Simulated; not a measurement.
# CdH2O2 (model structure) sheet: optical absorption, part 3 of 3

Wanted: the polarisability per area and the absorbance of a CdH2O2 (model structure) sheet. The cell was made here by substitution or stacking, whether or not such a phase is known.

DFT, PBE, plane-wave PAW, default files, scalar-relativistic, independent-particle optical response without local fields.

So far. Step 3 (Ground state and bands): There is a gap, 2.29 eV on the path, so no carriers' term is needed.

## (5) Static response with local fields

Perturbation theory gives the static response with local fields and the functional's kernel, and it needs no empty bands.

This step: DFT, PBE, plane-wave PAW, default files, scalar-relativistic, static field response by perturbation theory with local fields.

Input file input.yaml:

```yaml
crystal:
  lattice:
    - [3.5746948391, 0.0618993027, 0.0]
    - [1.7294592743, 3.1290965685, 0.0]
    - [0.0, 0.0, 19.12]
  atoms:
    - { symbol: Cd, position: [0.0886082226, -0.0886082226, 0.5] }
    - { symbol: O, position: [0.4220220728, 0.2448093028, 0.4428321526] }
    - { symbol: O, position: [0.7551906972, 0.5779779272, 0.5571678474] }
    - { symbol: H, position: [0.4217743189, 0.2445333115, 0.3921925018] }
    - { symbol: H, position: [0.7554666885, 0.5782256811, 0.6078074982] }
  periodic: [true, true, false]
kpoints:
  mp_grid: { grid: [9, 9, 1] }
scf:
  occupations: { method: fixed }
hamiltonian:
  xc: pbe
  pseudopotentials: { kind: paw }
dielectric: {}
```

The run is started by

```
$ dft run input.yaml --threads 4 --pin off --max-ram 8192MiB --backend cpu --events-out ev --progress --plain --runs-dir out
```

Numbers of over 12 decimals in the logs are rounded to 6 here.

The log of the run:

```text
[...]
Warning: crystal.symmetry: narrowed to the stabiliser of the run's FFT grids — unitary ops 2 → 1. A dielectric: run reduces its k-points by its symmetry operations and, unless it solves one direction alone, fills in the field directions that it does not solve by them, which is exact only for operations that map its FFT grids onto themselves: under any other, a row that it fills in would bear another direction's share of the grids' error, or an atom's Born charges a like atom's. Excluded: 1 operation. The run can therefore solve more perturbations, solve them on more k-points, or both, and cost more. [rest of the remark cut]
[...]
Crystal: 5 atoms, lattice volume = 355.012 Å³
Basis set: ecut = 420 eV, 6817 PW (Γ), exchange–correlation on 48×48×432 points (8 copies of the dense FFT grid, shifted against one another)
Bands: 22, of which v1, the nominal top of the filled ones, is band 17 counted from 1 (16 counted from 0)
Symmetry: 2 space group operations
k-points: 41 of 81 (irreducible under 1 space group operation, time reversal used)
[...]
SCF iter   1: F=—  HF=-9421.171589 eV  |F-HF|=—  |Δ(HF+E_count)|=         —  Δρ=1.30e-3  dr2=7.86e-3  ethr=1.77e-3  ⟨swp⟩=5.7  Hψ=3894  notcnv=0  defer=122
[...]
SCF iter   9: F=-9421.171210 eV  HF=-9421.171210 eV  |F-HF|=1.20e-10  |Δ(HF+E_count)|=  3.93e-10  Δρ=1.02e-7  dr2=2.11e-11  ethr=1.00e-12  ⟨swp⟩=14.5  Hψ=5532  notcnv=0
SCF 1 converged in 9 iterations: F = -9421.171210 eV  dr2 = 2.11e-11
[...]
DFPT response loops at Γ: preconditioner auto → none (the input reference at scf.mixing.eps_inf says where Resta's filter doesn't serve); β = 0.50; Broyden in place of MSR1
── the response to a field inside a basis, on 10×10×1 k-points: an SCF that follows is theirs, and a resumed run solves both again ──
Bands: 18, of which v1, the nominal top of the filled ones, is band 17 counted from 1 (16 counted from 0)
k-points: 50 of 100 (irreducible under 1 space group operation, time reversal used)
[...]
Eigensolver: Dense (50 Hₖ)
SCF iter   1: F=—  HF=-9421.168662 eV  |F-HF|=—  |Δ(HF+E_count)|=         —  Δρ=1.99e-4  dr2=2.92e-5  ethr=1.00e-1
[...]
SCF iter   4: F=-9421.168674 eV  HF=-9421.168674 eV  |F-HF|=9.85e-9  |Δ(HF+E_count)|=   6.25e-7  Δρ=3.70e-6  dr2=1.95e-8  ethr=1.12e-8
SCF 1 converged in 4 iterations: F = -9421.168674 eV  dr2 = 1.95e-8
[...]
SCF converged after 9 iterations
Free energy (F): -9421.171210 eV
[...]
Internal energy: -9421.171210 eV  (E = F + TS)
E sigma→0 (E₀):  -9421.171210 eV
Fermi energy:    -4.513741 eV
[...]
--- Band table (eV; the first three rows and the last of 41) ---
  k-point 0: bands = [... 13 lower, -5.4115, -5.4082, -4.5162, -4.5137, -2.2213, -0.9833 (-0.9833°), -0.0266 (-0.0519°?), 0.2398, ... 1 higher]
  k-point 1: bands = [... 13 lower, -5.7380, -5.4707, -4.7567, -4.5364, -1.8174, -0.7686 (-0.7686°), 0.1770 (0.1491°?), 0.4386, ... 1 higher]
  k-point 2: bands = [... 13 lower, -6.3532, -5.6686, -5.3301, -4.5571, -0.9105 (-0.9104°), -0.1998 (-0.1998°), 0.7696 (0.7390°?), 1.0221, ... 1 higher]
  k-point 40: bands = [... 13 lower, -7.1106, -6.4842, -6.0126, -4.7084, 1.8098, 1.9028, 2.9576, 3.0576, ... 1 higher]
  ° read free of the cell's end (the report's vacuum.weakly_bound_levels)
  °? not known for the slab's own: over its row's bound_up_to_ev there, or no deeper under its free states than its continued_xc_part_ev in size
--- Dielectric response (ions clamped): 3 representative field directions + reference, inside a basis on a mesh of 100 k-points (Σ response iterations 18) ---
  ε∞ (high-frequency dielectric tensor):
        1.385875    -0.000070    -0.000053
       -0.000070     1.385949    -0.000032
       -0.000053    -0.000032     1.108002
  α∞ (the layer's polarisability for a field applied outside it; Å, Gaussian; ε∞ is over the cell's 32.045 Å):
        0.984007    -0.000179    -0.000136
       -0.000179     0.984197    -0.000082
       -0.000136    -0.000082     0.275414
  Born effective charges Z* (e; rows j = field, columns β = displacement):
    site 0:
         2.53333   -0.00080    0.00010
        -0.00080    2.53418    0.00006
        -0.00026   -0.00016    0.62280
    site 1:
        -1.48231    0.00006    0.00053
         0.00003   -1.48252    0.00048
         0.00031    0.00022   -0.34907
    site 2:
        -1.48243    0.00010    0.00067
         0.00013   -1.48239    0.00024
         0.00034    0.00017   -0.34907
    site 3:
         0.21571    0.00033   -0.00062
         0.00031    0.21536   -0.00045
        -0.00019   -0.00013    0.03768
    site 4:
         0.21570    0.00031   -0.00068
         0.00033    0.21537   -0.00034
        -0.00020   -0.00010    0.03768
  Z* charge neutrality: 3.545e-3 e pre-enforcement
  solved inside a basis spanned on kpoints, on 10×10×1 k-points, its susceptibility summed on 14×14×1: ε∞ is read to err by 2.1e-3, Z* by 2.2e-2 e (field_mesh: kpoints solves on kpoints); Z* is corrected for what the basis lacks
```

Elapsed: 41 s, on 4 threads of Intel Xeon Platinum 8488C (Sapphire Rapids), shared host; peak memory 1.9 GiB.

This step gave:

```
static polarisability along x : 0.984 Å
```

Polarisability per area with local fields (Å):

```
 0.9840 -0.0002 -0.0001
-0.0002  0.9842 -0.0001
-0.0001 -0.0001  0.2754
```

Diagonal elements. Born, by row:

```tsv
atom	Z*xx (e)	Z*yy (e)	Z*zz (e)
Cd1	2.533	2.534	0.623
O2	-1.482	-1.483	-0.349
O3	-1.482	-1.482	-0.349
H4	0.216	0.215	0.038
H5	0.216	0.215	0.038
```

The principal values of the polarisability per area with local fields are 0.2754, 0.9839 and 0.9843 Å.

## (6) What came out

```
gap on the path                                                   : 2.29 eV
least direct gap on the path                                      : 2.29 eV
static polarisability along x                                     : 1.01 Å
onset (0.5 % absorbance, or the direct gap if higher)             : 3.09 eV
strongest absorbance peak                                         : 11.7 eV
peak absorbance                                                   : 6.65 %
static polarisability along x (static response with local fields) : 0.984 Å
```

**Reading.** At this level (PBE, independent particles) the CdH2O2 sheet has a static in-plane polarisability of 1.01 Å (0.98 Å with local fields) and absorbs 0.0 % of green light at normal incidence. The gap on the path is direct, 2.29 eV. The absorbance passes 0.5 % only at 3.09 eV, 0.80 eV above the least direct gap: the lowest transitions are weak or forbidden for this polarisation, or few states take part. In the base run the highest peak of the absorbance is 6.7 % of normally incident light, at 11.68 eV (E ∥ x, up to 12 eV). With local fields and the functional's kernel the static response is 0.984 against 1.01 for independent particles (-3 %). In the base spectrum excitons and phonon-assisted transitions are missing, and so are local fields; PBE gaps are as a rule too small, which pulls the onset down and the polarisability up. In the base run ε includes the program's bounded estimate of what the bands above those summed add. In the base run the cell is 19.1 Å high, and the in-plane polarisability is (ε − 1) times that height over 4π; a run in another cell uses its own height.

[Logs are printed without paths, hosts, clocks, repeated set-up lines and the standing remarks that a program may print on its own settings, such as how far it seeks lower states.]

[Hosts, paths, dates, database ids (printed as entryN), source tags and the programs' standing remarks are cut or masked in the printed files.]
